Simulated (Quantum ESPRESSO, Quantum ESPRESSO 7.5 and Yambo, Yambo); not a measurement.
## CF (chair-type functionalised monolayer): G0W0 with Yambo, start to end

Wanted: ground state, empty states, screening and self-energy for CF (chair-type functionalised monolayer).

Method: PBE and many-body steps on it, plane waves, in Quantum ESPRESSO 7.5 and Yambo 5.3.0.

**The experiments to reproduce.**

- Gap 3 eV: optical gap from absorption onset; lower bound for the real band gap; optical absorption spectroscopy; monolayer (highly fluorinated graphene on quartz, XeF2 at 70 C) (“Fluorographene: Two Dimensional Counterpart of Teflon”, 2010, arxiv:1006.3016).

### 1. Starting point

The cell holds 4 atoms: 2 C and 2 F. Cell: a = 2.607 Å, b = 2.607 Å, c = 15.000 Å, α = 90.0°, β = 90.0°, γ = 120.0°. Vacuum lies along c.

The structure was relaxed with PBE. The runs that relaxed it are not among those shown.

### 2. Ground state

This step: Quantum ESPRESSO 7.5; DFT, PBE, plane waves, norm-conserving pseudopotentials.

The ground-state density comes first.

Input file pw.in:

```
&control
  calculation = 'scf'
  prefix = 'x'
  outdir = 'o'
  pseudo_dir = 'pseudo'
/
&system
  ibrav = 0
  nat = 4
  ntyp = 2
  ecutwfc = 74.0
  nbnd = 17
  force_symmorphic = .true.
/
&electrons
  conv_thr = 1e-10
  electron_maxstep = 80
  mixing_beta = 0.5
/
ATOMIC_SPECIES
  C 12.011 C.upf
  F 18.998 F.upf
CELL_PARAMETERS angstrom
  2.6065076832 0.0000000002 0.0000000000
  -1.3032538418 2.2573018687 0.0000000000
  0.0000000000 0.0000000000 15.0000000000
ATOMIC_POSITIONS crystal
  C 0.3333333333 0.6666666667 0.5163894685
  C 0.6666666667 0.3333333333 0.4836105315
  F 0.3333333333 0.6666666667 0.6078480406
  F 0.6666666667 0.3333333333 0.3921519594
K_POINTS automatic
  15 15 1 0 0 0
```

Started as:

```
> OMP_NUM_THREADS=1 mpirun -n 8 pw.x -nk 8 -in pw.in > pw.out
```

What it wrote:

```text
Program PWSCF v.7.5 starts

     This program is part of the open-source Quantum ESPRESSO suite
     for quantum simulation of materials; please cite
         "P. Giannozzi et al., J. Phys.:Condens. Matter 21 395502 (2009);
         "P. Giannozzi et al., J. Phys.:Condens. Matter 29 465901 (2017);
         "P. Giannozzi et al., J. Chem. Phys. 152 154105 (2020);
     in publications or presentations arising from this work. More details at
     Message from routine setup:
     using ibrav=0 with symmetry is DISCOURAGED, use correct ibrav instead

     G-vector sticks info

     bravais-lattice index     =            0
     lattice parameter (alat)  =       4.9256  a.u.
     unit-cell volume          =     595.5751 (a.u.)^3
     number of atoms/cell      =            4
     number of atomic types    =            2
     number of electrons       =        22.00
     number of Kohn-Sham states=           17
     kinetic-energy cutoff     =      74.0000  Ry
     charge density cutoff     =     296.0000  Ry
     scf convergence threshold =      1.0E-10
     mixing beta               =       0.5000
     number of iterations used =            8  plain     mixing
     Exchange-correlation= PBE
                           (   1   4   3   4   0   0   0)

     celldm(1)=   4.925586  celldm(2)=   0.000000  celldm(3)=   0.000000
     celldm(4)=   0.000000  celldm(5)=   0.000000  celldm(6)=   0.000000

     crystal axes: (cart. coord. in units of alat)
               a(1) = (   1.000000   0.000000   0.000000 )
               a(2) = (  -0.500000   0.866025   0.000000 )
               a(3) = (   0.000000   0.000000   5.754827 )

     reciprocal axes: (cart. coord. in units 2 pi/alat)
               b(1) = (  1.000000  0.577350 -0.000000 )
               b(2) = ( -0.000000  1.154701  0.000000 )
               b(3) = (  0.000000 -0.000000  0.173767 )
     Pseudo is Norm-conserving + core correction, Zval =  4.0
     Generated using ONCVPSP code by D. R. Hamann
     Using radial grid of 1248 points,  4 beta functions with:
     Pseudo is Norm-conserving + core correction, Zval =  7.0
     Generated using ONCVPSP code by D. R. Hamann
     Using radial grid of  832 points,  5 beta functions with:
     C                 4.00    12.01100     C ( 1.00)
     F                 7.00    18.99800     F ( 1.00)

     12 Sym. Ops., with inversion, found

   Cartesian axes

     site n.     atom                  positions (alat units)
         1        C      tau(   1) = (  -0.0000000   0.5773503   2.9717319  )
         2        C      tau(   2) = (   0.5000000   0.2886751   2.7830948  )
         3        F      tau(   3) = (  -0.0000000   0.5773503   3.4980601  )
         4        F      tau(   4) = (   0.5000000   0.2886751   2.2567666  )

     number of k points=    27
                       cart. coord. in units 2pi/alat
        k(    1) = (   0.0000000   0.0000000   0.0000000), wk =   0.0088889
        k(    2) = (  -0.0000000   0.0769800   0.0000000), wk =   0.0533333
        k(    3) = (  -0.0000000   0.1539601   0.0000000), wk =   0.0533333
        k(    4) = (  -0.0000000   0.2309401   0.0000000), wk =   0.0533333
        k(    5) = (  -0.0000000   0.3079201   0.0000000), wk =   0.0533333
        k(    6) = (  -0.0000000   0.3849002   0.0000000), wk =   0.0533333
        k(    7) = (  -0.0000000   0.4618802   0.0000000), wk =   0.0533333
        k(    8) = (  -0.0000000   0.5388603   0.0000000), wk =   0.0533333
        k(    9) = (   0.0666667   0.1154701   0.0000000), wk =   0.0533333
        k(   10) = (   0.0666667   0.1924501   0.0000000), wk =   0.1066667
     [... 15 further rows ...]
        k(   26) = (   0.2666667   0.5388603   0.0000000), wk =   0.1066667
        k(   27) = (   0.3333333   0.5773503   0.0000000), wk =   0.0177778

     Dense  grid:    51425 G-vectors     FFT dimensions: (  27,  27, 160)

     Initial potential from superposition of free atoms

     starting charge      21.9999, renormalised to      22.0000
     Starting wfcs are   16 randomized atomic wfcs +    1 random wfcs

     per-process dynamical memory:    40.3 Mb

     Self-consistent Calculation

     iteration #  1     ecut=    74.00 Ry     beta= 0.50

     Threshold (ethr) on eigenvalues was too large:
     Diagonalizing with lowered threshold

     total energy              =    -122.58801253 Ry
     estimated scf accuracy    <       0.19185971 Ry

     iteration #  2     ecut=    74.00 Ry     beta= 0.50

     total energy              =    -122.60274213 Ry
     estimated scf accuracy    <       0.03626710 Ry

     iteration #  3     ecut=    74.00 Ry     beta= 0.50

     total energy              =    -122.60733810 Ry
     estimated scf accuracy    <       0.00749577 Ry

     iteration #  4     ecut=    74.00 Ry     beta= 0.50

     total energy              =    -122.60807808 Ry
     estimated scf accuracy    <       0.00021747 Ry

     iteration #  5     ecut=    74.00 Ry     beta= 0.50

     total energy              =    -122.60809884 Ry
     estimated scf accuracy    <       0.00001798 Ry

     iteration #  6     ecut=    74.00 Ry     beta= 0.50

     total energy              =    -122.60810178 Ry
     estimated scf accuracy    <       0.00000035 Ry

     iteration #  7     ecut=    74.00 Ry     beta= 0.50

     total energy              =    -122.60810188 Ry
     estimated scf accuracy    <       0.00000002 Ry

     iteration #  8     ecut=    74.00 Ry     beta= 0.50

     total energy              =    -122.60810188 Ry
     estimated scf accuracy    <          9.9E-10 Ry

     iteration #  9     ecut=    74.00 Ry     beta= 0.50

     End of self-consistent calculation

          k = 0.0000 0.0000 0.0000 (  6437 PWs)   bands (ev):

   -28.4357 -27.9356 -19.1549 -11.9588  -9.0006  -7.1582  -7.1582  -5.9923
    -5.9923  -2.8997  -2.8997   0.2999   4.4289   4.4853   4.4853   4.8910
     5.9591

          k =-0.0000 0.0770 0.0000 (  6425 PWs)   bands (ev):

   -28.3970 -27.9079 -19.0870 -11.9233  -9.0329  -7.4565  -7.2544  -6.0690
    -6.0080  -3.2047  -3.0074   0.5474   4.4744   4.6107   4.7810   5.0439
     6.0855

          k =-0.0000 0.1540 0.0000 (  6413 PWs)   bands (ev):

   -28.2855 -27.8290 -18.8836 -11.8250  -9.1456  -8.2350  -7.5166  -6.2846
    -6.0567  -3.9089  -3.2689   1.0765   4.5712   4.9672   5.5112   5.5703
     6.4544

          k =-0.0000 0.2309 0.0000 (  6410 PWs)   bands (ev):

     [... further k-points ...]

     highest occupied, lowest unoccupied level (ev):    -2.8997    0.2999

!    total energy              =    -122.60810188 Ry
     estimated scf accuracy    <          6.3E-11 Ry

     The total energy is the sum of the following terms:
     one-electron contribution =    -678.50824104 Ry
     hartree contribution      =     346.12309947 Ry
     xc contribution           =     -30.58130378 Ry
     ewald contribution        =     240.35834346 Ry

     convergence has been achieved in   9 iterations

     XML data file, charge density, pseudopotentials, collected wavefunctions

=------------------------------------------------------------------------------=
   JOB DONE.
=------------------------------------------------------------------------------=
```

Wall time 6.7 s (8 MPI ranks of Arm Neoverse V2, shared host); peak memory 0.59 GiB; 53 s of CPU time.

This step gave:

```
total energy               : -1668.1682 eV
gap                        : 3.200 eV
k of the valence top       : 0, 0, 0
k of the conduction bottom : 0, 0, 0
least direct gap           : 3.200 eV
```

The gap is direct, at Γ.

### 3. Bands along the symmetry lines

Levels along a band path, at the cheap level, show where the edges lie and whether the meshes to come will hold them.

Input file pw.in:

```
&control
  calculation = 'bands'
  prefix = 'x'
  outdir = 'o'
  pseudo_dir = 'pseudo'
/
&system
  ibrav = 0
  nat = 4
  ntyp = 2
  ecutwfc = 74.0
  nbnd = 17
  force_symmorphic = .true.
/
&electrons
  conv_thr = 1e-9
  electron_maxstep = 80
  diago_full_acc = .true.
  diago_thr_init = 5e-6
/
ATOMIC_SPECIES
  C 12.011 C.upf
  F 18.998 F.upf
CELL_PARAMETERS angstrom
  2.6065076832 0.0000000002 0.0000000000
  -1.3032538418 2.2573018687 0.0000000000
  0.0000000000 0.0000000000 15.0000000000
ATOMIC_POSITIONS crystal
  C 0.3333333333 0.6666666667 0.5163894685
  C 0.6666666667 0.3333333333 0.4836105315
  F 0.3333333333 0.6666666667 0.6078480406
  F 0.6666666667 0.3333333333 0.3921519594
K_POINTS crystal
  25
  0.00000000 0.00000000 0.00000000 1
  0.06250000 0.00000000 0.00000000 1
  0.12500000 0.00000000 0.00000000 1
  0.18750000 0.00000000 0.00000000 1
  0.25000000 0.00000000 0.00000000 1
  0.31250000 0.00000000 0.00000000 1
  0.37500000 0.00000000 0.00000000 1
  0.43750000 0.00000000 0.00000000 1
  0.50000000 0.00000000 0.00000000 1
  0.47916667 0.04166667 0.00000000 1
  0.45833333 0.08333333 0.00000000 1
  0.43750000 0.12500000 0.00000000 1
  0.41666666 0.16666666 0.00000000 1
  0.39583333 0.20833333 0.00000000 1
  0.37500000 0.25000000 0.00000000 1
  0.35416666 0.29166666 0.00000000 1
  0.33333333 0.33333333 0.00000000 1
  0.29166666 0.29166666 0.00000000 1
  0.25000000 0.25000000 0.00000000 1
  0.20833333 0.20833333 0.00000000 1
  0.16666666 0.16666666 0.00000000 1
  0.12500000 0.12500000 0.00000000 1
  0.08333333 0.08333333 0.00000000 1
  0.04166667 0.04166667 0.00000000 1
  0.00000000 0.00000000 0.00000000 1
```

What it wrote:

```text
[banner, memory and clock lines left out]
Program PWSCF v.7.5 starts

     Atomic positions and unit cell read from directory:
     o/x.save/

     Message from routine setup:
     using ibrav=0 with symmetry is DISCOURAGED, use correct ibrav instead

     G-vector sticks info

     bravais-lattice index     =            0
     lattice parameter (alat)  =       4.9256  a.u.
     unit-cell volume          =     595.5751 (a.u.)^3
     number of atoms/cell      =            4
     number of atomic types    =            2
     number of electrons       =        22.00
     number of Kohn-Sham states=           17
     kinetic-energy cutoff     =      74.0000  Ry
     charge density cutoff     =     296.0000  Ry
     Exchange-correlation= PBE
                           (   1   4   3   4   0   0   0)

     celldm(1)=   4.925586  celldm(2)=   0.000000  celldm(3)=   0.000000
     celldm(4)=   0.000000  celldm(5)=   0.000000  celldm(6)=   0.000000

     crystal axes: (cart. coord. in units of alat)
               a(1) = (   1.000000   0.000000   0.000000 )
               a(2) = (  -0.500000   0.866025   0.000000 )
               a(3) = (   0.000000   0.000000   5.754827 )

     reciprocal axes: (cart. coord. in units 2 pi/alat)
               b(1) = (  1.000000  0.577350 -0.000000 )
               b(2) = ( -0.000000  1.154701  0.000000 )
               b(3) = (  0.000000 -0.000000  0.173767 )
     Pseudo is Norm-conserving + core correction, Zval =  4.0
     Generated using ONCVPSP code by D. R. Hamann
     Using radial grid of 1248 points,  4 beta functions with:
     Pseudo is Norm-conserving + core correction, Zval =  7.0
     Generated using ONCVPSP code by D. R. Hamann
     Using radial grid of  832 points,  5 beta functions with:
     C                 4.00    12.01100     C ( 1.00)
     F                 7.00    18.99800     F ( 1.00)

     12 Sym. Ops., with inversion, found

   Cartesian axes

     site n.     atom                  positions (alat units)
         1        C      tau(   1) = (  -0.0000000   0.5773503   2.9717319  )
         2        C      tau(   2) = (   0.5000000   0.2886751   2.7830948  )
         3        F      tau(   3) = (  -0.0000000   0.5773503   3.4980601  )
         4        F      tau(   4) = (   0.5000000   0.2886751   2.2567666  )

     number of k points=    25
                       cart. coord. in units 2pi/alat
        k(    1) = (   0.0000000   0.0000000   0.0000000), wk =   0.0800000
        k(    2) = (   0.0625000   0.0360844   0.0000000), wk =   0.0800000
        k(    3) = (   0.1250000   0.0721688   0.0000000), wk =   0.0800000
[...]
[... 13 further rows ...]
        k(   24) = (   0.0416667   0.0721688   0.0000000), wk =   0.0800000
        k(   25) = (   0.0000000   0.0000000   0.0000000), wk =   0.0800000

     Dense  grid:    51425 G-vectors     FFT dimensions: (  27,  27, 160)

     The potential is recalculated from file :
     o/x.save/charge-density

     Starting wfcs are   16 randomized atomic wfcs +    1 random wfcs

     Band Structure Calculation

     End of band structure calculation

          k = 0.0000 0.0000 0.0000 (  6437 PWs)   bands (ev):

   -28.4358 -27.9357 -19.1549 -11.9588  -9.0007  -7.1582  -7.1582  -5.9924
    -5.9924  -2.8997  -2.8997   0.2999   4.4288   4.4853   4.4853   4.8910
     5.9591

          k = 0.0625 0.0361 0.0000 (  6421 PWs)   bands (ev):

   -28.4017 -27.9113 -19.0952 -11.9276  -9.0289  -7.4215  -7.2431  -6.0598
[...]
6.0703

          k = 0.1250 0.0722 0.0000 (  6409 PWs)   bands (ev):

[...]
6.3959

[...]
k = 0.0417 0.0722 0.0000 (  6429 PWs)   bands (ev):

[...]
6.1071

          k = 0.0000 0.0000 0.0000 (  6437 PWs)   bands (ev):

   -28.4358 -27.9357 -19.1549 -11.9588  -9.0007  -7.1582  -7.1582  -5.9924
    -5.9924  -2.8997  -2.8997   0.2999   4.4288   4.4853   4.4853   4.8910
     5.9591

     XML data file, pseudopotentials, collected wavefunctions
```

The job ended after 2.5 s (8 MPI ranks; peak memory 0.47 GiB).

This step gave:

```
gap                        : 3.200 eV
k of the valence top       : 0, 0, 0
k of the conduction bottom : 0, 0, 0
least direct gap           : 3.200 eV
```

The gap is 3.200 eV, as in the run before at this level.

The electronic bands at the labelled points (eV, zero at the top of the highest filled band):

```
  point  band 8  band 9  band 10  band 11  band 12  band 13  band 14  band 15
      Γ   -3.09   -3.09     0.00     0.00     3.20     7.33     7.38     7.38
halfway   -3.92   -3.31    -2.44    -0.89     4.83     7.78     9.05     9.74
      M   -4.58   -4.03    -3.55    -1.41     5.46     8.73     8.98    12.68
halfway   -4.76   -3.85    -3.67    -2.16     7.38     9.14     9.53    11.82
      K   -4.99   -3.63    -3.63    -2.95     8.92     8.92    11.01    12.42
halfway   -3.83   -3.81    -2.47    -1.50     5.65     8.79     9.65     9.71
      Γ   -3.09   -3.09     0.00     0.00     3.20     7.33     7.38     7.38
```

### 4. Empty states on the mesh, 12×12×1 mesh, 242 bands

The sums over transitions need many empty states on a uniform mesh; this step solves for them.

Input file pw.in:

```
&control
  calculation = 'nscf'
  prefix = 'x'
  outdir = 'o'
  pseudo_dir = 'pseudo'
/
&system
  ibrav = 0
  nat = 4
  ntyp = 2
  ecutwfc = 74.0
  nbnd = 242
  force_symmorphic = .true.
/
&electrons
  conv_thr = 1e-9
  electron_maxstep = 80
  diago_full_acc = .true.
  diago_thr_init = 5e-6
/
ATOMIC_SPECIES
  C 12.011 C.upf
  F 18.998 F.upf
CELL_PARAMETERS angstrom
  2.6065076832 0.0000000002 0.0000000000
  -1.3032538418 2.2573018687 0.0000000000
  0.0000000000 0.0000000000 15.0000000000
ATOMIC_POSITIONS crystal
  C 0.3333333333 0.6666666667 0.5163894685
  C 0.6666666667 0.3333333333 0.4836105315
  F 0.3333333333 0.6666666667 0.6078480406
  F 0.6666666667 0.3333333333 0.3921519594
K_POINTS automatic
  12 12 1 0 0 0
```

Started as:

```
> OMP_NUM_THREADS=1 mpirun -n 8 pw.x -nk 4 -in pw.in > pw.out
```

What it wrote:

```text
[banner, memory and clock lines left out]
Program PWSCF v.7.5 starts

     Atomic positions and unit cell read from directory:
     o/x.save/

     Message from routine setup:
     using ibrav=0 with symmetry is DISCOURAGED, use correct ibrav instead

     bravais-lattice index     =            0
     lattice parameter (alat)  =       4.9256  a.u.
     unit-cell volume          =     595.5751 (a.u.)^3
     number of atoms/cell      =            4
     number of atomic types    =            2
     number of electrons       =        22.00
     number of Kohn-Sham states=          242
     kinetic-energy cutoff     =      74.0000  Ry
     charge density cutoff     =     296.0000  Ry
     Exchange-correlation= PBE
                           (   1   4   3   4   0   0   0)

     celldm(1)=   4.925586  celldm(2)=   0.000000  celldm(3)=   0.000000
     celldm(4)=   0.000000  celldm(5)=   0.000000  celldm(6)=   0.000000

     crystal axes: (cart. coord. in units of alat)
               a(1) = (   1.000000   0.000000   0.000000 )
               a(2) = (  -0.500000   0.866025   0.000000 )
               a(3) = (   0.000000   0.000000   5.754827 )

     reciprocal axes: (cart. coord. in units 2 pi/alat)
               b(1) = (  1.000000  0.577350 -0.000000 )
               b(2) = ( -0.000000  1.154701  0.000000 )
               b(3) = (  0.000000 -0.000000  0.173767 )
     Pseudo is Norm-conserving + core correction, Zval =  4.0
     Generated using ONCVPSP code by D. R. Hamann
     Using radial grid of 1248 points,  4 beta functions with:
     Pseudo is Norm-conserving + core correction, Zval =  7.0
     Generated using ONCVPSP code by D. R. Hamann
     Using radial grid of  832 points,  5 beta functions with:
     C                 4.00    12.01100     C ( 1.00)
     F                 7.00    18.99800     F ( 1.00)

     12 Sym. Ops., with inversion, found

   Cartesian axes

     site n.     atom                  positions (alat units)
         1        C      tau(   1) = (  -0.0000000   0.5773503   2.9717319  )
         2        C      tau(   2) = (   0.5000000   0.2886751   2.7830948  )
         3        F      tau(   3) = (  -0.0000000   0.5773503   3.4980601  )
         4        F      tau(   4) = (   0.5000000   0.2886751   2.2567666  )

     number of k points=    19
                       cart. coord. in units 2pi/alat
        k(    1) = (   0.0000000   0.0000000   0.0000000), wk =   0.0138889
        k(    2) = (  -0.0000000   0.0962250   0.0000000), wk =   0.0833333
        k(    3) = (  -0.0000000   0.1924501   0.0000000), wk =   0.0833333
[...]
[... 7 further rows ...]
        k(   18) = (   0.2500000   0.5292377   0.0000000), wk =   0.1666667
        k(   19) = (   0.3333333   0.5773503   0.0000000), wk =   0.0277778

     Dense  grid:    51425 G-vectors     FFT dimensions: (  27,  27, 160)

     The potential is recalculated from file :
     o/x.save/charge-density

     Starting wfcs are   16 randomized atomic wfcs +  226 random wfcs

     Band Structure Calculation

     End of band structure calculation

          k = 0.0000 0.0000 0.0000 (  6437 PWs)   bands (ev):

   -28.4358 -27.9357 -19.1549 -11.9588  -9.0007  -7.1582  -7.1582  -5.9924
    -5.9924  -2.8997  -2.8997   0.2999   4.4288   4.4853   4.4853   4.8910
     5.9591   7.5618   8.7863   9.4532  11.1366  11.8383  12.2503  14.7641
[...]
[... 19 further rows ...]
[...]
108.1839 108.2290

          k =-0.0000 0.0962 0.0000 (  6419 PWs)   bands (ev):

[...]
[... 19 further rows ...]
[...]
108.9211 109.1191

          k =-0.0000 0.1925 0.0000 (  6400 PWs)   bands (ev):

[...]
42.2683  43.0194  43.6043  43.9758  44.3399  44.5329  45.1608  45.2702
     [... 19 further rows ...]
   106.2380 107.1472 107.4800 107.5715 108.3913 108.4425 108.6423 108.9297
   109.2971 109.4931

          k =-0.0000 0.2887 0.0000 (  6392 PWs)   bands (ev):

     [... further k-points ...]

     highest occupied, lowest unoccupied level (ev):    -2.8997    0.2999

     XML data file, pseudopotentials, collected wavefunctions
```

The job ended after 41 s (8 MPI ranks; peak memory 0.95 GiB).

This step gave:

| Item | Value |
| --- | --- |
| gap | 3.200 eV |
| k of the valence top | 0, 0, 0 |
| k of the conduction bottom | 0, 0, 0 |
| least direct gap | 3.200 eV |
| k points computed | 19 |
| lowest point of the top converged band, above the valence top | 109.0670 eV |

On this mesh the gap is 3.200 eV.

[end of part 1 of 2]

[Paths, hosts, dates, memory and timing lines, banners, echoed tables and standing remarks are left out of the program output.]

[Logs are printed without paths, hosts, clocks, repeated set-up lines and the standing remarks that a program may print on its own settings, such as how far it seeks lower states.]

[Runs of the session that timed out or met a known fault of the program may be left out.]

[Hosts, paths, dates, database ids (printed as entryN), source tags and the programs' standing remarks are cut or masked in the printed files.]
